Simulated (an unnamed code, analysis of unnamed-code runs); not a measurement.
## AlAs (F-43m): V_Al, q = 0

Wanted: the geometry of V_Al at charge 0 in AlAs (F-43m), and the states that it brings. We take a cell of 64 host atoms with 1 Al taken out.

Program: the unnamed code. Level of theory: plane-wave PAW DFT, PBE; relaxation and single points of a defect supercell. Results are calculated unless marked as measured.

Most raw output is cut from this account.

## 1. The starting structure

The cell holds 63 atoms: 31 Al and 32 As. Cell: a = 11.456 Å, b = 11.456 Å, c = 11.456 Å, α = 90.0°, β = 90.0°, γ = 90.0°. It derives from AlAs (space group F-43m). Nearest the centre at fractional (0.500, 0.500, 0.500): As8 at 2.48 Å, As31 at 2.48 Å, As53 at 2.48 Å, As46 at 2.48 Å, Al58 at 4.05 Å, Al59 at 4.05 Å, Al57 at 4.05 Å, Al19 at 4.05 Å.

The host's dielectric constants go in as inputs: 9.50 for the electrons alone, 11.56 with the ions, from a response run on this crystal (DFPT, PBE) at that run's own cell.

The cell's shortest repeat is 11.5 Å.

The run is spin-polarised, with the moment locked to 3 μB.

## 2. Geometry, PBE

Each atom starts 0.05 Å or so off its site in a random direction: a symmetric start keeps its symmetry, and would miss off-centre moves and Jahn–Teller distortions. Forces are taken at the zone centre alone. The moment is locked at 3 μB to get this spin state; other moments, where tried, are runs of their own.

q0_M3.relax_smeared/input.yaml

```yaml
crystal:
  lattice:
    - [11.45576723, 0.0, 0.0]
    - [0.0, 0.0, -11.45576723]
    - [0.0, 11.45576723, 0.0]
  atoms:
    - { symbol: Al, position: [0.0, 0.0, 0.0] }
    - { symbol: Al, position: [0.0, 0.25, 0.25] }
    - { symbol: Al, position: [0.25, 0.0, 0.25] }
    - { symbol: Al, position: [0.25, 0.25, 0.0] }
    - { symbol: As, position: [0.125, 0.125, 0.375] }
    - { symbol: As, position: [0.125, 0.375, 0.125] }
    - { symbol: As, position: [0.375, 0.125, 0.125] }
    - { symbol: As, position: [0.375, 0.375, 0.375] }
    - { symbol: Al, position: [0.0, 0.0, 0.5] }
    - { symbol: Al, position: [0.0, 0.25, 0.75] }
    - { symbol: Al, position: [0.25, 0.0, 0.75] }
    - { symbol: Al, position: [0.25, 0.25, 0.5] }
    - { symbol: As, position: [0.125, 0.125, 0.875] }
    - { symbol: As, position: [0.125, 0.375, 0.625] }
    - { symbol: As, position: [0.375, 0.125, 0.625] }
    - { symbol: As, position: [0.375, 0.375, 0.875] }
    - { symbol: Al, position: [0.0, 0.5, 0.0] }
    - { symbol: Al, position: [0.0, 0.75, 0.25] }
    - { symbol: Al, position: [0.25, 0.5, 0.25] }
    - { symbol: Al, position: [0.25, 0.75, 0.0] }
    - { symbol: As, position: [0.125, 0.625, 0.375] }
    - { symbol: As, position: [0.125, 0.875, 0.125] }
    - { symbol: As, position: [0.375, 0.625, 0.125] }
    - { symbol: As, position: [0.375, 0.875, 0.375] }
    - { symbol: Al, position: [0.0, 0.5, 0.5] }
    - { symbol: Al, position: [0.0, 0.75, 0.75] }
    - { symbol: Al, position: [0.25, 0.5, 0.75] }
    - { symbol: Al, position: [0.25, 0.75, 0.5] }
    - { symbol: As, position: [0.125, 0.625, 0.875] }
    - { symbol: As, position: [0.125, 0.875, 0.625] }
    - { symbol: As, position: [0.375, 0.625, 0.625] }
    - { symbol: As, position: [0.375, 0.875, 0.875] }
    - { symbol: Al, position: [0.5, 0.0, 0.0] }
    - { symbol: Al, position: [0.5, 0.25, 0.25] }
    - { symbol: Al, position: [0.75, 0.0, 0.25] }
    - { symbol: Al, position: [0.75, 0.25, 0.0] }
    - { symbol: As, position: [0.625, 0.125, 0.375] }
    - { symbol: As, position: [0.625, 0.375, 0.125] }
    - { symbol: As, position: [0.875, 0.125, 0.125] }
    - { symbol: As, position: [0.875, 0.375, 0.375] }
    - { symbol: Al, position: [0.5, 0.0, 0.5] }
    - { symbol: Al, position: [0.5, 0.25, 0.75] }
    - { symbol: Al, position: [0.75, 0.0, 0.75] }
    - { symbol: Al, position: [0.75, 0.25, 0.5] }
    - { symbol: As, position: [0.625, 0.125, 0.875] }
    - { symbol: As, position: [0.625, 0.375, 0.625] }
    - { symbol: As, position: [0.875, 0.125, 0.625] }
    - { symbol: As, position: [0.875, 0.375, 0.875] }
    - { symbol: Al, position: [0.5, 0.5, 0.0] }
    - { symbol: Al, position: [0.5, 0.75, 0.25] }
    - { symbol: Al, position: [0.75, 0.5, 0.25] }
    - { symbol: Al, position: [0.75, 0.75, 0.0] }
    - { symbol: As, position: [0.625, 0.625, 0.375] }
    - { symbol: As, position: [0.625, 0.875, 0.125] }
    - { symbol: As, position: [0.875, 0.625, 0.125] }
    - { symbol: As, position: [0.875, 0.875, 0.375] }
    - { symbol: Al, position: [0.5, 0.75, 0.75] }
    - { symbol: Al, position: [0.75, 0.5, 0.75] }
    - { symbol: Al, position: [0.75, 0.75, 0.5] }
    - { symbol: As, position: [0.625, 0.625, 0.875] }
    - { symbol: As, position: [0.625, 0.875, 0.625] }
    - { symbol: As, position: [0.875, 0.625, 0.625] }
    - { symbol: As, position: [0.875, 0.875, 0.875] }
  host:
    repeats: [2, 2, 2]
    atoms:
      - { symbol: Al, position: [0.0, 0.0, 0.0] }
      - { symbol: Al, position: [0.0, 0.5, 0.5] }
      # ... 6 more atoms of the perfect host
basis:
  ecutwfc: 420
  xc_grid: 2
hamiltonian:
  xc: pbe
kpoints:
  mp_grid: { grid: [1, 1, 1] }
magnetization:
  spin_polarized: true
  initial_magnetization: 3
  spin_locking: { lock_magnetization: hard }
scf:
  occupations: { method: fermi_dirac, width: 0.01 }
  max_iter: 60
output:
  forces: true
  charged_corrections:
    epsilon: 9.5
    static_epsilon: 11.56
    defect_position: [0.5, 0.5, 0.5]
relax:
  f_tol: 0.01
  max_steps: 80
  random_displacement: { amplitude: 0.05, seed: 4179 }
checkpoint:
  write: "../q0_M3.relax_smeared.run"
  compress: false
  write_wavefunctions: true
  write_every: 100000
```

Launch:

```console
dft run input.yaml --threads 4 --pin off --max-ram 14131MiB --backend cpu --events-out ev --progress --plain --runs-dir out
```

It took 98 s on 4 threads of Arm Neoverse V1, shared host; peak memory 3 GiB; 6.4 min of CPU time.

The steps of the relaxation:

| step | energy less that of the first step (eV) | largest force component (eV/Å) |
| --- | --- | --- |
| 1 | 0.0000 | 0.7520 |
| 2 | -0.7490 | 0.1569 |
| 3 | -0.7901 | 0.0138 |
| 4 | -0.7904 | 0.0065 |

The atoms that moved most (Å, from the sites as typed, ahead of the random displacement, the mean shift of all atoms taken out):

| atom | dx | dy | dz | length |
| --- | --- | --- | --- | --- |
| Al50 | 0.001 | 0.017 | 0.017 | 0.024 |
| Al44 | -0.017 | 0.001 | -0.017 | 0.024 |
| Al51 | -0.017 | 0.017 | -0.001 | 0.024 |
| Al58 | -0.017 | -0.017 | 0.000 | 0.024 |
| Al34 | -0.001 | 0.017 | -0.017 | 0.024 |
| Al28 | 0.017 | 0.001 | 0.017 | 0.024 |
| Al42 | 0.001 | -0.017 | -0.017 | 0.024 |
| Al57 | 0.000 | -0.017 | 0.017 | 0.024 |

The largest force component ends at 0.0065 eV/Å, within the tolerance of 0.01 eV/Å. The energy fell by 0.79 eV, counted from the randomly displaced start.

The atoms nearest to the centre after the run:

| atom | distance (Å) |
| --- | --- |
| As46 | 2.464 |
| As31 | 2.464 |
| As53 | 2.467 |
| As8 | 2.472 |
| Al58 | 4.022 |
| Al57 | 4.022 |
| Al59 | 4.024 |
| Al42 | 4.025 |
| Al27 | 4.025 |
| Al44 | 4.026 |
| Al28 | 4.027 |
| Al51 | 4.028 |
| Al50 | 4.029 |
| Al12 | 4.029 |
| Al34 | 4.031 |
| Al19 | 4.032 |

## 3. Single point on the relaxed structure

Defect states can disperse in a cell of this size, so the energy is taken again at a 2×2×2 shifted mesh, on the relaxed structure. This run also reports how far each state near the gap is spread, and the spin density at the nuclei.

The sampling is now a 2×2×2 shifted mesh.

q0_M3.point/input.yaml

```yaml
crystal:
  checkpoint: "../q0_M3.relax_smeared.run"
  host: checkpoint
basis:
  ecutwfc: 420
  xc_grid: 2
hamiltonian:
  xc: pbe
kpoints:
  mp_grid: { grid: [2, 2, 2], shift: [0.5, 0.5, 0.5] }
magnetization:
  spin_polarized: true
  initial_magnetization: 3
  spin_locking: { lock_magnetization: hard }
scf:
  occupations: { method: fermi_dirac, width: 0.01 }
  max_iter: 60
output:
  forces: true
  eigenvalues: true
  charged_corrections:
    epsilon: 9.5
    static_epsilon: 11.56
    defect_position: [0.5, 0.5, 0.5]
  eigenstates: { localisation: true }
  populations: true
  efg: {}
  band_densities: [{ bands: [v1, v1] }, { bands: [c1, c1] }]
  write_density: true
  write_potential: true
  volumetric_format: npy
checkpoint:
  read: "../q0_M3.relax_smeared.run"
  write: "../q0_M3.point.run"
  compress: false
  write_wavefunctions: false
  write_every: 100000
```

Elapsed: 6.9 min, on 4 threads; peak memory 9.3 GiB.

Under PBE at a 2×2×2 shifted mesh the largest force component on this structure is 0.05 eV/Å.

States next to the filling edge at the first k-point, on the run's own zero (eigenstates.tsv). The participation number counts the atoms that a state is spread over, of 63; bands count from 0.

| spin | band | energy (eV) | occupation | participation | largest share on | share |
| --- | --- | --- | --- | --- | --- | --- |
| down | 279 | 5.182 | 1.00 | 16.7 | As46 | 0.13 |
| down | 280 | 5.284 | 1.00 | 39.1 | As22 | 0.06 |
| down | 281 | 5.284 | 1.00 | 39.1 | As13 | 0.07 |
| down | 282 | 5.383 | 1.00 | 46.6 | As16 | 0.03 |
| down | 283 | 5.616 | 1.00 | 44.4 | As61 | 0.04 |
| down | 284 | 5.616 | 1.00 | 44.4 | As60 | 0.04 |
| down | 285 | 5.896 | 0.00 | 4.1 | As8 | 0.48 |
| down | 286 | 6.263 | 0.00 | 6.9 | As53 | 0.32 |
| down | 287 | 6.264 | 0.00 | 6.9 | As31 | 0.32 |
| down | 288 | 7.835 | 0.00 | 57.8 | Al2 | 0.03 |
| down | 289 | 7.835 | 0.00 | 57.8 | Al3 | 0.03 |
| up | 282 | 5.355 | 1.00 | 46.4 | As16 | 0.03 |
| up | 283 | 5.385 | 1.00 | 5.1 | As8 | 0.43 |
| up | 284 | 5.528 | 1.00 | 36.4 | As46 | 0.08 |
| up | 285 | 5.528 | 1.00 | 36.4 | As31 | 0.07 |
| up | 286 | 5.834 | 1.00 | 15.4 | As53 | 0.20 |
| up | 287 | 5.834 | 1.00 | 15.3 | As31 | 0.19 |
| up | 288 | 7.818 | 0.00 | 58.0 | Al2 | 0.03 |
| up | 289 | 7.818 | 0.00 | 58.0 | Al3 | 0.03 |
| up | 290 | 7.824 | 0.00 | 56.2 | Al1 | 0.03 |
| up | 291 | 8.045 | 0.00 | 55.0 | Al57 | 0.03 |
| up | 292 | 8.409 | 0.00 | 56.2 | Al1 | 0.04 |

Under PBE at the first k-point of a 2×2×2 shifted mesh, the highest filled state is spin up, spread over 15 of 63 atoms, and the lowest empty one, 0.06 eV above it, is spin down, spread over 4 of 63 atoms.

Valence electrons by atom (Löwdin), nearest atoms first, with the excess over far atoms of the same element, which can also hold differences between inequivalent host sites (the log counts sites from 0):

| atom | distance from the centre (Å) | electrons | excess |
| --- | --- | --- | --- |
| As46 | 2.46 | 15.244 | -0.085 |
| As31 | 2.46 | 15.244 | -0.085 |
| As53 | 2.47 | 15.244 | -0.085 |
| As8 | 2.47 | 15.244 | -0.085 |
| Al58 | 4.02 | 2.620 | 0.010 |
| Al57 | 4.02 | 2.620 | 0.010 |
| Al59 | 4.02 | 2.620 | 0.010 |
| Al42 | 4.02 | 2.620 | 0.010 |

The largest moments in the atoms' spheres: As31 0.23, As46 0.23, As8 0.23, As53 0.23, As5 0.03, As48 0.03 μB.

Isotropic hyperfine couplings from the contact spin densities (Fermi contact term with core polarisation, no dipolar part), the largest:

| atom | isotope | distance from the centre (Å) | contact spin density (e/Å³) | A (MHz) |
| --- | --- | --- | --- | --- |
| As53 | 75As | 2.47 | 2.18 | 82.8 |
| As8 | 75As | 2.47 | 2.18 | 82.8 |
| As46 | 75As | 2.46 | 2.18 | 82.7 |
| As31 | 75As | 2.46 | 2.18 | 82.7 |
| As32 | 75As | 6.24 | 0.187 | 7.1 |
| As48 | 75As | 6.24 | 0.187 | 7.1 |
| As5 | 75As | 6.24 | 0.187 | 7.1 |
| As29 | 75As | 6.24 | 0.187 | 7.1 |
| As7 | 75As | 6.25 | 0.187 | 7.1 |
| As30 | 75As | 6.24 | 0.187 | 7.1 |

Spin density in the ac plane at fractional y = 0.500, through the centre, with atoms of Al within 0.45 Å of it.

Values in units of 1e-2 e/Å³, 13 rows by 16 columns, each cell a mean:
```
 0.1  0.1  0.0  0.0  0.0  0.0  0.0  0.0  0.0  0.0  0.0  0.0  0.0  0.0  0.1  0.1
 0.1  0.1  0.2  0.2  0.0  0.0  0.0  0.0  0.0  0.0  0.0  0.0  0.1  0.2  0.1  0.0
 0.0  0.1  0.3  0.2  0.0  0.0  0.0  0.0  0.0  0.0  0.0  0.0  0.1  0.3  0.1  0.0
 0.0  0.0  0.0  0.0  0.0 -0.1  0.0  0.1  0.1  0.1 -0.1 -0.1  0.0  0.0  0.0  0.0
 0.0  0.0  0.0  0.0 -0.1  0.3  1.2  0.8  0.6  1.2  0.6 -0.1  0.0  0.0  0.0  0.0
 0.0  0.0  0.0  0.0  0.0  0.8  1.6  0.8  0.6  1.5  1.1  0.1  0.0  0.0  0.0  0.0
 0.0  0.0  0.0  0.0  0.1  0.4  0.7  0.2  0.1  0.6  0.6  0.1  0.0  0.0  0.0  0.0
 0.0  0.0  0.0  0.0  0.0  0.8  1.8  0.9  0.7  1.7  1.2  0.1  0.0  0.0  0.0  0.0
 0.0  0.0  0.0  0.0 -0.1  0.1  0.9  0.6  0.5  0.9  0.4 -0.1  0.0  0.0  0.0  0.0
 0.0  0.0  0.1  0.0  0.0 -0.1  0.0  0.0  0.0  0.0 -0.1  0.0  0.0  0.1  0.0  0.0
 0.0  0.1  0.3  0.3  0.0  0.0  0.0  0.0  0.0  0.0  0.0  0.0  0.2  0.4  0.1  0.0
 0.1  0.0  0.1  0.1  0.0  0.0  0.0  0.0  0.0  0.0  0.0  0.0  0.1  0.2  0.1  0.1
 0.1  0.1  0.0  0.0  0.0  0.0  0.0  0.0  0.0  0.0  0.0  0.0  0.0  0.0  0.1  0.1
```
Columns run along a (11.5 Å), rows up along c (11.5 Å). Atoms in or near the plane, at fractional coordinates: Al at (0.00, 0.00), Al at (0.25, 0.25), Al at (0.00, 0.50), Al at (0.25, 0.75), Al at (0.50, 0.00), Al at (0.75, 0.25), Al at (0.75, 0.75).

Valence density in the ac plane at fractional y = 0.500, through the centre, with atoms of Al within 0.45 Å of it. It is the smooth field of the valence electrons, not physical close to the nuclei.

Ten even steps from '0' (0.02 e/Å³) to '9' (0.21 e/Å³), each cell a mean:
```
35874200001358743587420000135874
79985321112468987998532111246898
56777543345677665677764334567766
23457887778765322345788777876532
01236897689753100123699768975210
00125863247741000012586324863100
00135874358742000013587335874200
11246898799853100124699879985321
34567766667764211135777666777643
78876532234543211124543223457887
58975210001222100012221001236996
24774100000111000001100000125863
35874200000111000011110000135874
79985321112332100123322111246898
56777643345654211135654334567766
23457887788864210135788778876532
01236996579852100023699658975310
00125863247741000012586324864100
00125874358742000013587435874200
11246898799853211124699878975321
34567765567776433456776656777643
77876532234578877787653222457887
58975210012369965897521001236896
24774100001258632477410000125863
```
Columns run along a (11.5 Å), rows up along c (11.5 Å). Atoms in or near the plane, at fractional coordinates: Al at (0.00, 0.00), Al at (0.25, 0.25), Al at (0.00, 0.50), Al at (0.25, 0.75), Al at (0.50, 0.00), Al at (0.75, 0.25), Al at (0.75, 0.75).

Electrostatic potential energy in the ac plane at fractional y = 0.500, through the centre, with atoms of Al within 0.45 Å of it. With pseudopotentials it is smooth inside the atoms' cores, unlike the true potential.

Values in eV, 13 rows by 16 columns, each cell a mean:
```
-7  1  9 10 10  9  4 -7 -7  1  9 10 10  9  4 -7
 6  8  8  7  7  8  8  7  6  8  8  7  7  8  8  7
10  9  5 -6 -7  1  9 10 10  9  5 -6 -7  2  9 10
10  9  4 -8 -6 -1  9 10 10 10  3 -8 -6 -1  9 10
 8  8  8  4  3  7  9 10 10  9  8  4  3  7  8  9
-5  4  9 10 10 10 10 11 11 10 10 10 10  9  6 -4
-5 -2  9 10 11 10 11 11 11 11 10 11 10  9  3 -7
-2  5  9  9  9  9  9 10 11 10  9  9  9  9  7  0
 9  9  7  0 -1  6  9 10 10  9  7  0 -1  6  9  9
10  9  3 -8 -5 -2  9 10 10 10  2 -7 -5 -2  9 10
10  9  6 -4 -5  3  9 10 10  9  6 -4 -5  4  9 10
 3  7  8  9  8  8  8  4  3  7  8  8  8  8  8  4
-6 -1  9 10 10  9  3 -7 -6 -1  9 10 10  9  3 -8
```
Columns run along a (11.5 Å; values clipped at the 3rd and 97th percentile), rows up along c (11.5 Å). Atoms in or near the plane, at fractional coordinates: Al at (0.00, 0.00), Al at (0.25, 0.25), Al at (0.00, 0.50), Al at (0.25, 0.75), Al at (0.50, 0.00), Al at (0.75, 0.25), Al at (0.75, 0.75).

## 4. A twin run

The first relaxation is repeated from another random start, with a change in its input.

q0_M3.try0/input.yaml

```yaml
crystal:
  lattice:
    - [11.45576723, 0.0, 0.0]
    - [0.0, 0.0, -11.45576723]
    - [0.0, 11.45576723, 0.0]
  atoms:
    - { symbol: Al, position: [0.0, 0.0, 0.0] }
    - { symbol: Al, position: [0.0, 0.25, 0.25] }
[... 5 atom lines left out ...]
    - { symbol: As, position: [0.375, 0.375, 0.375] }
[... 3 atom lines left out ...]
    - { symbol: Al, position: [0.25, 0.25, 0.5] }
[... 6 atom lines left out ...]
    - { symbol: Al, position: [0.25, 0.5, 0.25] }
[... 11 atom lines left out ...]
    - { symbol: As, position: [0.375, 0.625, 0.625] }
[... 2 atom lines left out ...]
    - { symbol: Al, position: [0.5, 0.25, 0.25] }
[... 7 atom lines left out ...]
    - { symbol: Al, position: [0.5, 0.25, 0.75] }
[... 1 atom line left out ...]
    - { symbol: Al, position: [0.75, 0.25, 0.5] }
[... 1 atom line left out ...]
    - { symbol: As, position: [0.625, 0.375, 0.625] }
[... 6 atom lines left out ...]
    - { symbol: As, position: [0.625, 0.625, 0.375] }
[... 3 atom lines left out ...]
    - { symbol: Al, position: [0.5, 0.75, 0.75] }
    - { symbol: Al, position: [0.75, 0.5, 0.75] }
    - { symbol: Al, position: [0.75, 0.75, 0.5] }
[... 3 atom lines left out ...]
    - { symbol: As, position: [0.875, 0.875, 0.875] }
  host:
    repeats: [2, 2, 2]
    atoms:
      - { symbol: Al, position: [0.0, 0.0, 0.0] }
      - { symbol: Al, position: [0.0, 0.5, 0.5] }
      # ... 6 more atoms of the perfect host
basis:
  ecutwfc: 420
  xc_grid: 2
hamiltonian:
  xc: pbe
kpoints:
  mp_grid: { grid: [1, 1, 1] }
magnetization:
  spin_polarized: true
  initial_magnetization: 3
  spin_locking: { lock_magnetization: hard }
scf:
  occupations: { method: fermi_dirac, width: 0.01 }
  max_iter: 60
output:
  forces: true
  charged_corrections:
    epsilon: 9.5
    static_epsilon: 11.56
    defect_position: [0.5, 0.5, 0.5]
relax:
  f_tol: 0.01
  max_steps: 40
  random_displacement: { amplitude: 0.2, seed: 4279 }
```

Wall time 2.2 min (4 threads); peak memory 2.8 GiB.

The change under test: another random start. Keys that steer the run, such as step limits, occupations and the start, can differ too, as the input shows.

Step by step:

| step | energy less that of the first step (eV) | largest force component (eV/Å) |
| --- | --- | --- |
| 1 | 0.0000 | 3.8624 |
| 2 | -9.9501 | 1.3482 |
| 3 | -11.4906 | 0.1498 |
| 4 | -11.5482 | 0.0483 |
| 5 | -11.5510 | 0.0068 |
| 6 | -11.5510 | 0.0068 |

The atoms that moved most (Å, from the sites as typed, ahead of the random displacement, the mean shift of all atoms taken out):

| atom | dx | dy | dz | length |
| --- | --- | --- | --- | --- |
| Al50 | 0.001 | 0.017 | 0.017 | 0.024 |
| Al51 | -0.017 | 0.017 | -0.001 | 0.024 |
| Al59 | -0.017 | -0.001 | 0.017 | 0.024 |
| Al57 | -0.001 | -0.017 | 0.017 | 0.024 |
| Al28 | 0.017 | 0.001 | 0.017 | 0.024 |
| Al19 | 0.017 | 0.017 | 0.000 | 0.024 |
| Al12 | 0.016 | 0.000 | -0.017 | 0.023 |
| Al27 | 0.016 | -0.017 | -0.001 | 0.023 |

With the change (another random start) the relaxation ends 0.000 eV above the first, level with it.

## 5. Summary of results

```json
{"charge": "0", "total moment": "3.00 μB, locked in the input", "energy gained in the first finished relaxation of this state as set up": "0.79 eV, from the randomly displaced start", "largest displacement from the ideal sites": "0.02 Å", "atoms nearest to the centre": "As 2.46, As 2.46, As 2.47, As 2.47, Al 4.02, Al 4.02, Al 4.02, Al 4.02, Al 4.02, Al 4.03, Al 4.03, Al 4.03, Al 4.03, Al 4.03 Å", "highest filled state at the first k-point": "spin up, spread over 15 of 63 atoms", "lowest empty state at the first k-point": "0.06 eV above it, spin down, spread over 4 of 63 atoms", "largest contact hyperfine coupling": "83 MHz (75As, As53)"}
```

In words: At charge 0 the cell relaxes by 0.79 eV from its start (a figure that depends in part on that start) in its first finished relaxation; after the last one (PBE) atoms stand up to 0.02 Å from the ideal sites; at the first k-point the highest filled state is spread over 15 of 63 atoms and the lowest empty one lies 0.06 eV above it. place-levels (PBE) holds charge 0 at 3 μB, and puts (0/−1) at 0.26 eV above the valence top, with a gap of 1.50 eV. The energy fell by 0.790 eV from the randomly displaced start; against the sites as typed, Al50 ends farthest off, by 0.02 Å, once the mean shift is taken out. With the change (another random start) the relaxation ends 0.000 eV above the first, level with it. Limits: PBE makes the gap too small and tends to spread out bound carriers.

[Logs are printed without paths, hosts, clocks, repeated set-up lines and the standing remarks that a program may print on its own settings, such as how far it seeks lower states.]

[Hosts, paths, dates, database ids (printed as entryN), source tags and the programs' standing remarks are cut or masked in the printed files.]

[A defect's name tells the site on which it was built; relaxed atoms can leave that site.]

[For some hosts the program warned that the k-mesh of the response run may be too coarse for force constants and the static dielectric constant; such warnings are not shown here.]
